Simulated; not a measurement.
# Charge state −1 of V_F (site 2) in K3LuF6 (P2_1/c)

How does the lattice of K3LuF6 (P2_1/c) respond to V_F (site 2) at charge −1, and which states lie at the filling edge? The model is a cell of 60 host atoms with 1 F taken out.

Main program and level: unnamed code; plane-wave PAW DFT, PBEsol; relaxation and single points of a defect supercell at fixed charge in a uniform background.

### 1. The starting structure

The cell holds 59 atoms: 18 K, 6 Lu and 35 F. Cell: a = 14.077 Å, b = 9.014 Å, c = 10.807 Å, α = 66.9°, β = 120.1°, γ = 106.3°. It derives from K3LuF6 (space group P2_1/c). Nearest the centre at fractional (0.348, 0.591, 0.222): Lu23 at 2.13 Å, K7 at 2.62 Å, K5 at 2.62 Å, K13 at 2.67 Å, F55 at 2.97 Å, F34 at 2.98 Å, F57 at 3.05 Å, F32 at 3.05 Å. The cell carries charge −1.

Known beforehand: the electronic dielectric constant, (2.05, 2.05, 2.03), and the static one, principal values (6.91, 7.70, 17.26), computed on the host (DFPT, PBEsol).

The cell's shortest repeat is 9.0 Å.

### 2. Geometry, PBEsol

Each atom starts 0.05 Å or so off its site in a random direction. Forces are taken at one point at (¼, ¼, ¼). The cell holds 1 electron more than the neutral one, with a uniform background that keeps it neutral on the whole.

The input, qm1.relax/input.yaml:

```yaml
crystal:
  lattice:
    - [12.48474563, 6.50322292, -0.01484715]
    - [-6.24237281, 6.50322292, 0.00742358]
    - [-6.10451558, 0.0, 8.91719034]
  atoms:
    - { symbol: K, position: [0.0, 0.5, 0.0] }
    - { symbol: K, position: [0.33333333, 0.16666667, 0.0] }
    - { symbol: K, position: [0.66666667, 0.83333333, 0.0] }
    - { symbol: K, position: [0.16666667, 0.83333333, 0.5] }
    - { symbol: K, position: [0.5, 0.5, 0.5] }
    - { symbol: K, position: [0.83333333, 0.16666667, 0.5] }
    - { symbol: K, position: [0.25926035, 0.79369452, 0.24338091] }
    - { symbol: K, position: [0.59259369, 0.46036118, 0.24338091] }
    - { symbol: K, position: [0.92592702, 0.12702785, 0.24338091] }
    - { symbol: K, position: [0.07407298, 0.87297215, 0.75661909] }
    - { symbol: K, position: [0.40740631, 0.53963882, 0.75661909] }
    - { symbol: K, position: [0.74073965, 0.20630548, 0.75661909] }
    - { symbol: K, position: [0.27604289, 0.27691198, 0.25661909] }
    - { symbol: K, position: [0.60937623, 0.94357864, 0.25661909] }
    - { symbol: K, position: [0.94270956, 0.61024531, 0.25661909] }
    - { symbol: K, position: [0.05729044, 0.38975469, 0.74338091] }
    - { symbol: K, position: [0.39062377, 0.05642136, 0.74338091] }
    - { symbol: K, position: [0.72395711, 0.72308802, 0.74338091] }
    - { symbol: Lu, position: [0.16666667, 0.33333333, 0.5] }
    - { symbol: Lu, position: [0.5, 0.0, 0.5] }
    - { symbol: Lu, position: [0.83333333, 0.66666667, 0.5] }
    - { symbol: Lu, position: [0.0, 0.0, 0.0] }
    - { symbol: Lu, position: [0.33333333, 0.66666667, 0.0] }
    - { symbol: Lu, position: [0.66666667, 0.33333333, 0.0] }
    - { symbol: F, position: [0.17305622, 0.59188997, 0.4246761] }
    - { symbol: F, position: [0.50638956, 0.25855664, 0.4246761] }
    - { symbol: F, position: [0.83972289, 0.92522331, 0.4246761] }
    - { symbol: F, position: [0.16027711, 0.07477669, 0.5753239] }
    - { symbol: F, position: [0.49361044, 0.74144336, 0.5753239] }
    - { symbol: F, position: [0.82694378, 0.40811003, 0.5753239] }
    - { symbol: F, position: [0.17024124, 0.09470495, 0.0753239] }
    - { symbol: F, position: [0.50357457, 0.76137162, 0.0753239] }
    - { symbol: F, position: [0.83690791, 0.42803829, 0.0753239] }
    - { symbol: F, position: [0.16309209, 0.57196171, 0.9246761] }
    - { symbol: F, position: [0.49642543, 0.23862838, 0.9246761] }
    - { symbol: F, position: [0.82975876, 0.90529505, 0.9246761] }
    - { symbol: F, position: [0.11139084, 0.32784885, 0.27833662] }
    - { symbol: F, position: [0.44472417, -0.00548449, 0.27833662] }
    - { symbol: F, position: [0.77805751, 0.66118218, 0.27833662] }
    - { symbol: F, position: [0.22194249, 0.33881782, 0.72166338] }
    - { symbol: F, position: [0.55527583, 1.00548449, 0.72166338] }
    - { symbol: F, position: [0.88860916, 0.67215115, 0.72166338] }
    - { symbol: F, position: [0.01476895, 0.92447074, 0.22166338] }
    - { symbol: F, position: [0.34810228, 0.5911374, 0.22166338] }
    - { symbol: F, position: [0.68143562, 0.25780407, 0.22166338] }
    - { symbol: F, position: [0.31856438, 0.74219593, 0.77833662] }
    - { symbol: F, position: [0.65189772, 0.4088626, 0.77833662] }
    - { symbol: F, position: [0.98523105, 0.07552926, 0.77833662] }
    - { symbol: F, position: [-0.0010735, 0.32239828, 0.45068162] }
    - { symbol: F, position: [0.33225984, 0.98906495, 0.45068162] }
    - { symbol: F, position: [0.66559317, 0.65573161, 0.45068162] }
    - { symbol: F, position: [0.33440683, 0.34426839, 0.54931838] }
    - { symbol: F, position: [0.66774016, 0.01093505, 0.54931838] }
    - { symbol: F, position: [1.0010735, 0.67760172, 0.54931838] }
    - { symbol: F, position: [0.04862335, 0.77270143, 0.04931838] }
    - { symbol: F, position: [0.38195669, 0.4393681, 0.04931838] }
    - { symbol: F, position: [0.71529002, 0.10603476, 0.04931838] }
    - { symbol: F, position: [0.28470998, 0.89396524, 0.95068162] }
    - { symbol: F, position: [0.61804331, 0.5606319, 0.95068162] }
    - { symbol: F, position: [0.95137665, 0.22729857, 0.95068162] }
  supercell: [1, 1, 1]
  defects: [{ vacancy: 43 }]
total_charge: -1
basis:
  ecutwfc: 420
  xc_grid: 2
hamiltonian:
  xc: pbesol
kpoints:
  mp_grid: { grid: [1, 1, 1], shift: [0.25, 0.25, 0.25] }
scf:
  occupations: { method: fixed }
  max_iter: 80
output:
  forces: true
  charged_corrections:
    epsilon: [2.05, 2.05, 2.03]
    static_epsilon: [[8.0, 0.0, -3.17], [0.0, 7.7, 0.0], [-3.17, 0.0, 16.17]]
relax:
  f_tol: 0.02
  max_steps: 80
  random_displacement: { amplitude: 0.05, seed: 4715 }
checkpoint:
  write: "../qm1.relax.run"
  compress: false
  write_wavefunctions: true
  write_every: 100000
```

Command:

```bash
dft run input.yaml --threads 4 --pin off --max-ram 7536MiB --backend cpu --events-out ev --progress --plain --runs-dir out
```

Numbers of over 12 decimals in the logs are rounded to 6 here.

The log of the run:

```text
[... repeated set-up lines and file paths are left out, and long positions are rounded to six places ...]
Engine: dft, aarch64-unknown-linux-gnu
Pseudopotentials: kind: paw
Pseudopotential: K, paw, valence charge 9, recommended cutoff 420 eV (normal), K.paw
Pseudopotential: Lu, paw, valence charge 25, recommended cutoff 420 eV (normal), Lu.paw
Pseudopotential: F, paw, valence charge 7, recommended cutoff 420 eV (normal), F.paw
Functional definition: PBEsol
  exchange = pbesol_x
  correlation = pbesol_c
Crystal: 59 atoms, lattice volume = 1085.110 Å³
Basis set: ecut = 420 eV, 21221 PW (Γ), exchange–correlation on 192×128×150 points (8 copies of the dense FFT grid, shifted against one another)
Bands: 338, of which v1, the nominal top of the filled ones, is band 279 counted from 1 (278 counted from 0)
Symmetry: 1 space group operations
k-points: 1
Non-local potential: K, projectors of the file, l = 0: 3, l = 1: 2, l = 2: 2
Non-local potential: Lu, projectors of the file, l = 0: 3, l = 1: 2, l = 2: 2, l = 3: 3
Non-local potential: F, projectors of the file, l = 0: 2, l = 1: 2, l = 2: 1
PAW form: soft (Blöchl's): semilocal exchange-correlation on the pseudo side does not see the compensation charge
PAW frozen core: K, regenerated for the run's functional, and the local potential with it (the file was generated under x = pbe(κ = 0.804, μ = 0.219515), c = pbe(β = 0.066725))
PAW frozen core: Lu, regenerated for the run's functional, and the local potential with it (the file was generated under x = pbe(κ = 0.804, μ = 0.219515), c = pbe(β = 0.066725))
PAW frozen core: F, regenerated for the run's functional, and the local potential with it (the file was generated under x = pbe(κ = 0.804, μ = 0.219515), c = pbe(β = 0.066725))
PAW one-centre angular grid: K, 110 points (default); XC on 64 Gauss nodes
PAW one-centre angular grid: Lu, 590 points (default); XC on 64 Gauss nodes
PAW one-centre angular grid: F, 110 points (default); XC on 64 Gauss nodes
Initial density: superposition of atomic densities (neutral atoms scaled as one to the charged cell's electrons: chi_scale 0, normalization atom), corrected by the library's trained network
Initial wavefunctions: pseudopotential atomic-orbital guess
Functional: x = pbesol(κ = 0.804, μ = 0.123457), c = pbesol(β = 0.046)
SCF iter   1: F=—  HF=-143061.140102 eV  |F-HF|=—  |Δ(HF+E_count)|=         —  Δρ=1.96e-2  dr2=8.13e0  ethr=1.77e-3  ⟨swp⟩=5.0  Hψ=1041  notcnv=0  defer=56
preconditioner: auto → Resta (q_TF=auto, 2.442 Å⁻¹)  ε∞=3.6  [insulator: Δε(μ)=2.248 eV  Ē_g=15.680 eV  n_scr=272 (ndim 8)  ℏωp=25.5 eV  f_vac=0.209  ε∞_Penn≈3.6]
SCF iter   2: F=—  HF=-143059.341960 eV  |F-HF|=—  |Δ(HF+E_count)|=    1.80e0  Δρ=6.64e-3  dr2=2.18e0  ethr=1.46e-3  ⟨swp⟩=2.0  Hψ=525  notcnv=0  defer=57
SCF iter   3: F=—  HF=-143058.822364 eV  |F-HF|=—  |Δ(HF+E_count)|=   5.20e-1  Δρ=3.97e-3  dr2=3.57e-1  ethr=3.90e-4  ⟨swp⟩=3.0  Hψ=435  notcnv=0  defer=57
SCF iter   4: F=—  HF=-143058.746808 eV  |F-HF|=—  |Δ(HF+E_count)|=   7.56e-2  Δρ=1.92e-3  dr2=7.49e-2  ethr=6.39e-5  ⟨swp⟩=3.0  Hψ=654  notcnv=0  defer=57
SCF iter   5: F=—  HF=-143058.737960 eV  |F-HF|=—  |Δ(HF+E_count)|=   8.85e-3  Δρ=9.51e-4  dr2=2.16e-2  ethr=1.34e-5  ⟨swp⟩=3.0  Hψ=565  notcnv=0  defer=57
SCF iter   6: F=—  HF=-143058.734802 eV  |F-HF|=—  |Δ(HF+E_count)|=   3.16e-3  Δρ=4.98e-4  dr2=9.78e-3  ethr=3.86e-6  ⟨swp⟩=2.0  Hψ=417  notcnv=0  defer=57
SCF iter   7: F=—  HF=-143058.733755 eV  |F-HF|=—  |Δ(HF+E_count)|=   1.05e-3  Δρ=1.81e-4  dr2=8.19e-4  ethr=1.75e-6  ⟨swp⟩=2.0  Hψ=559  notcnv=0  defer=57
SCF iter   8: F=—  HF=-143058.733843 eV  |F-HF|=—  |Δ(HF+E_count)|=   8.76e-5  Δρ=1.07e-4  dr2=1.09e-4  ethr=1.47e-7  ⟨swp⟩=2.0  Hψ=559  notcnv=0  defer=57
SCF iter   9: F=—  HF=-143058.733822 eV  |F-HF|=—  |Δ(HF+E_count)|=   2.09e-5  Δρ=3.58e-5  dr2=1.53e-5  ethr=1.94e-8  ⟨swp⟩=3.0  Hψ=580  notcnv=0  defer=57
SCF iter  10: F=-143058.733821 eV  HF=-143058.733823 eV  |F-HF|=2.78e-6  |Δ(HF+E_count)|=   1.53e-6  Δρ=2.70e-5  dr2=7.02e-6  ethr=1.79e-9  ⟨swp⟩=5.0  Hψ=1245  notcnv=0
SCF 1 converged in 10 iterations: F = -143058.733821 eV  dr2 = 7.02e-6
  greatest PAW one-centre occupation: 0.998 electrons in one spin orbital (limit 2), on the Lu atom at site 22 (counted from 0), in its partial waves of l = 0
relax step   1: F+E_penalty+E_count = -143058.73382067 eV  Δ(F+E_penalty+E_count) = +0.000e0 eV  max|allowed force component| = 1.476e0 eV/Å  Δτ_max = 0.0000 Å  (10 SCF iters, dr2 threshold 1.00e-5 eV, accepted)
[... the SCF cycles and remarks between the steps are left out from here to the last step ...]
relax step   2: F+E_penalty+E_count = -143059.28657280 eV  Δ(F+E_penalty+E_count) = -5.528e-1 eV  max|allowed force component| = 4.866e-1 eV/Å  Δτ_max = 0.1917 Å  (7 SCF iters, dr2 threshold 1.00e-4 eV, accepted)
relax step   3: F+E_penalty+E_count = -143059.40833478 eV  Δ(F+E_penalty+E_count) = -1.218e-1 eV  max|allowed force component| = 2.263e-1 eV/Å  Δτ_max = 0.1024 Å  (7 SCF iters, dr2 threshold 1.48e-5 eV, accepted)
relax step   4: F+E_penalty+E_count = -143059.45555027 eV  Δ(F+E_penalty+E_count) = -4.722e-2 eV  max|allowed force component| = 9.033e-2 eV/Å  Δτ_max = 0.2000 Å  (9 SCF iters, dr2 threshold 5.56e-6 eV, accepted)
relax step   5: F+E_penalty+E_count = -143059.46057968 eV  Δ(F+E_penalty+E_count) = -5.029e-3 eV  max|allowed force component| = 1.065e-1 eV/Å  Δτ_max = 0.0959 Å  (8 SCF iters, dr2 threshold 1.30e-6 eV, accepted)
relax step   6: F+E_penalty+E_count = -143059.46881342 eV  Δ(F+E_penalty+E_count) = -8.234e-3 eV  max|allowed force component| = 2.163e-2 eV/Å  Δτ_max = 0.0406 Å  (7 SCF iters, dr2 threshold 1.81e-6 eV, accepted)
SCF iter   1: F=—  HF=-143059.471626 eV  |F-HF|=—  |Δ(HF+E_count)|=         —  Δρ=8.76e-4  dr2=6.44e-3  ethr=9.93e-6  ⟨swp⟩=5.0  Hψ=705  notcnv=0  defer=57
SCF iter   2: F=—  HF=-143059.469595 eV  |F-HF|=—  |Δ(HF+E_count)|=   2.03e-3  Δρ=3.38e-4  dr2=9.06e-4  ethr=1.15e-6  ⟨swp⟩=2.0  Hψ=629  notcnv=0  defer=57
SCF iter   3: F=—  HF=-143059.469294 eV  |F-HF|=—  |Δ(HF+E_count)|=   3.01e-4  Δρ=1.09e-4  dr2=6.79e-5  ethr=1.62e-7  ⟨swp⟩=2.0  Hψ=559  notcnv=0  defer=57
SCF iter   4: F=—  HF=-143059.469429 eV  |F-HF|=—  |Δ(HF+E_count)|=   1.35e-4  Δρ=4.56e-5  dr2=1.41e-5  ethr=1.22e-8  ⟨swp⟩=2.0  Hψ=557  notcnv=0  defer=55
SCF iter   5: F=—  HF=-143059.469424 eV  |F-HF|=—  |Δ(HF+E_count)|=   4.79e-6  Δρ=1.02e-5  dr2=1.66e-6  ethr=2.52e-9  ⟨swp⟩=3.0  Hψ=558  notcnv=0  defer=55
SCF iter   6: F=—  HF=-143059.469424 eV  |F-HF|=—  |Δ(HF+E_count)|=   3.57e-7  Δρ=8.69e-6  dr2=7.78e-7  ethr=2.98e-10  ⟨swp⟩=3.0  Hψ=591  notcnv=0  defer=55
SCF iter   7: F=-143059.469424 eV  HF=-143059.469424 eV  |F-HF|=4.68e-8  |Δ(HF+E_count)|=   2.49e-7  Δρ=2.45e-6  dr2=6.87e-8  ethr=1.79e-11  ⟨swp⟩=4.0  Hψ=1482  notcnv=0
SCF 7 converged in 7 iterations: F = -143059.469424 eV  dr2 = 6.87e-8
relax step   7: F+E_penalty+E_count = -143059.46942402 eV  Δ(F+E_penalty+E_count) = -6.106e-4 eV  max|allowed force component| = 1.597e-2 eV/Å  Δτ_max = 0.0123 Å  (7 SCF iters, accepted)
NSCF: frozen V_eff on 1 k-points
the band table was solved once a step of the walk had ended and its energy, with any forces and stress, was formed, with the checks that follow a solve (1373 applications of the Hamiltonian). They found nothing against the state; [...]
SCF converged after 7 iterations
Free energy (F): -143059.469424 eV
Harris-Foulkes:  -143059.469424 eV  (|F-HF|=4.68e-8)
Internal energy: -143059.469424 eV  (E = F + TS)
E sigma→0 (E₀):  -143059.469424 eV
Fermi energy:    7.469750 eV
--- Per-component energies (eV) ---
  E_band       = -3916.662183
  E_kinetic    = 14329.928466
  E_local      = -87156.467640  (includes V_loc(G=0)·N_el)
  E_nonlocal   = 6332.056562
  E_hartree    = 35695.861857
  E_xc         = -6480.861990
  E_vxc        = -8075.478224  (∫ρ·V_xc dr)
  E_paw        = -64026.001804  (= ΣΔE_a)
  E_vpaw       = -738.499122  (= ΣTr[D̂ρ^β])
  E_aug_tail   = 0.071297  (compensation charges beyond the density's cutoff)
  E_ewald      = -41764.636603
  E_core_change = 10.580431  (= ΣΔE_core)
  E_smearing   = -0.000000  (= −TS)
  E_closure    = 0.000000  (closes the sum)
  E_deformation_potential = -12.785719  (in the stress; not in F)
  Σ components = -143059.469424   (vs F -143059.469424, Δ=0.00e0)
--- Forces (eV/Å), atoms counted from 1 ---
  atom   1  K     -0.00233355    -0.00357290     0.00009406
  atom   2  K      0.00198934     0.00404371    -0.00183599
  [... 2 atoms left out ...]
  atom   5  K      0.00215453     0.00103521     0.00104872
  [... 1 atom left out ...]
  atom   7  K     -0.00631304     0.00054305    -0.00063388
  [... 5 atoms left out ...]
  atom  13  K     -0.00349325    -0.00507407    -0.00032206
  [... 9 atoms left out ...]
  atom  23  Lu     0.01597193     0.00078944    -0.00853822
  [... 2 atoms left out ...]
  atom  26  F      0.00652740    -0.00142623     0.00261495
  [... 5 atoms left out ...]
  atom  32  F     -0.00388344     0.00410633     0.00097187
  [... 1 atom left out ...]
  atom  34  F     -0.00217514    -0.00352301     0.00035537
  [... 16 atoms left out ...]
  atom  51  F      0.00385442    -0.00208584    -0.00106744
  [... 3 atoms left out ...]
  atom  55  F      0.00012690     0.00043073    -0.00017083
  [... 1 atom left out ...]
  atom  57  F     -0.00809367     0.00015916     0.00496200
  [... 2 atoms left out ...]
  max |Σ_I F_I| component: 2.35e-4 eV/Å
--- Charged-cell corrections in eV (Makov–Payne, q = -1.000 e, ε = [[8.000, 0.000, -3.170], [0.000, 7.700, 0.000], [-3.170, 0.000, 16.170]]) ---
  F (periodic)     = -143059.469424  (uncorrected; the corrections below are reported, never added to it)
  E_corr1          = +0.191189  (monopole, q²α_M/2ε̄L, of the cell on which ε is isotropic)
  F Makov-Payne    = -143059.278235  (F + E_corr1; no measured alignment; for a localised charge, not one spread in a band: unchecked)
  no potential alignment in this run, which stands beside a crystal: run the host's input off dft write-host-input, and read the two finished runs by dft place-levels (neither reads a slab, a wire or a sheet, whose cell leaves a vacuum)
--- Band table (eV) ---
  k-point 0: bands = ["-49.6657", "-49.6588", "-49.6272", "-49.6118", [... 330 left out ...] "12.3212", "12.3603", "12.3874", "12.4545"]
--- Relaxed structure (7 steps of the walk, 7 accepted, 0 SCFs on fresh bases) ---
  F+E_penalty+E_count = -143059.46942402 eV   max|allowed force component| = 1.597e-2 eV/Å
  atoms:
    - { symbol: K, position: [0.011064, 0.503904, 0.004512] }
    - { symbol: K, position: [0.331443, 0.166850, -0.000467] }
    [... 2 atoms left out ...]
    - { symbol: K, position: [0.498087, 0.496564, 0.504325] }
    [... 1 atom left out ...]
    - { symbol: K, position: [0.256753, 0.796783, 0.250796] }
    [... 5 atoms left out ...]
    - { symbol: K, position: [0.270827, 0.261891, 0.271143] }
    [... 9 atoms left out ...]
    - { symbol: Lu, position: [0.331069, 0.671046, -0.006889] }
    [... 2 atoms left out ...]
    - { symbol: F, position: [0.526784, 0.253656, 0.452801] }
    [... 5 atoms left out ...]
    - { symbol: F, position: [0.498500, 0.781523, 0.050752] }
    [... 1 atom left out ...]
    - { symbol: F, position: [0.158147, 0.592628, 0.892405] }
    [... 16 atoms left out ...]
    - { symbol: F, position: [0.331863, 0.329947, 0.554876] }
    [... 3 atoms left out ...]
    - { symbol: F, position: [0.386624, 0.458284, 0.018423] }
    [... 1 atom left out ...]
    - { symbol: F, position: [0.285409, 0.908347, 0.924458] }
    [... 2 atoms left out ...]
```

Elapsed: 2.5 min, on 4 threads of Arm Neoverse V1, shared host; peak memory 2.3 GiB.

The steps of the relaxation:

```
step  energy less that of the first step (eV)  largest force component (eV/Å)
   1                                   0.0000                          1.4762
   2                                  -0.5528                          0.4866
   3                                  -0.6745                          0.2263
   4                                  -0.7217                          0.0903
   5                                  -0.7268                          0.1065
   6                                  -0.7350                          0.0216
   7                                  -0.7356                          0.0160
```

The atoms that moved most (Å, from the sites as typed, ahead of the random displacement, the mean shift of all atoms taken out):

```
atom      dx      dy      dz  length
 F55   0.137   0.156  -0.281   0.349
 F34   0.014   0.105  -0.293   0.311
 F26   0.121   0.103   0.245   0.292
 F57   0.087   0.100  -0.239   0.273
 F32  -0.031   0.100  -0.224   0.248
 F28  -0.107  -0.110  -0.154   0.218
 K13  -0.052  -0.129   0.124   0.187
 F38  -0.139   0.120   0.014   0.184
```

The largest force component ends at 0.0160 eV/Å, within the tolerance of 0.02 eV/Å. The energy fell by 0.74 eV, counted from the randomly displaced start.

The atoms nearest to the centre after the run:

```
atom  distance (Å)
Lu23         2.187
  K5         2.648
  K7         2.719
 K13         2.794
 F55         3.190
 F32         3.200
 F34         3.201
 F57         3.263
```

(Continued in part 2 of 2.)

[Logs are printed without paths, hosts, clocks, repeated set-up lines and the standing remarks that a program may print on its own settings, such as how far it seeks lower states.]

[Hosts, paths, dates, database ids (printed as entryN), source tags and the programs' standing remarks are cut or masked in the printed files.]

[A defect's name tells the site on which it was built; relaxed atoms can leave that site.]

[For some hosts the program warned that the k-mesh of the response run may be too coarse for force constants and the static dielectric constant; such warnings are not shown here.]
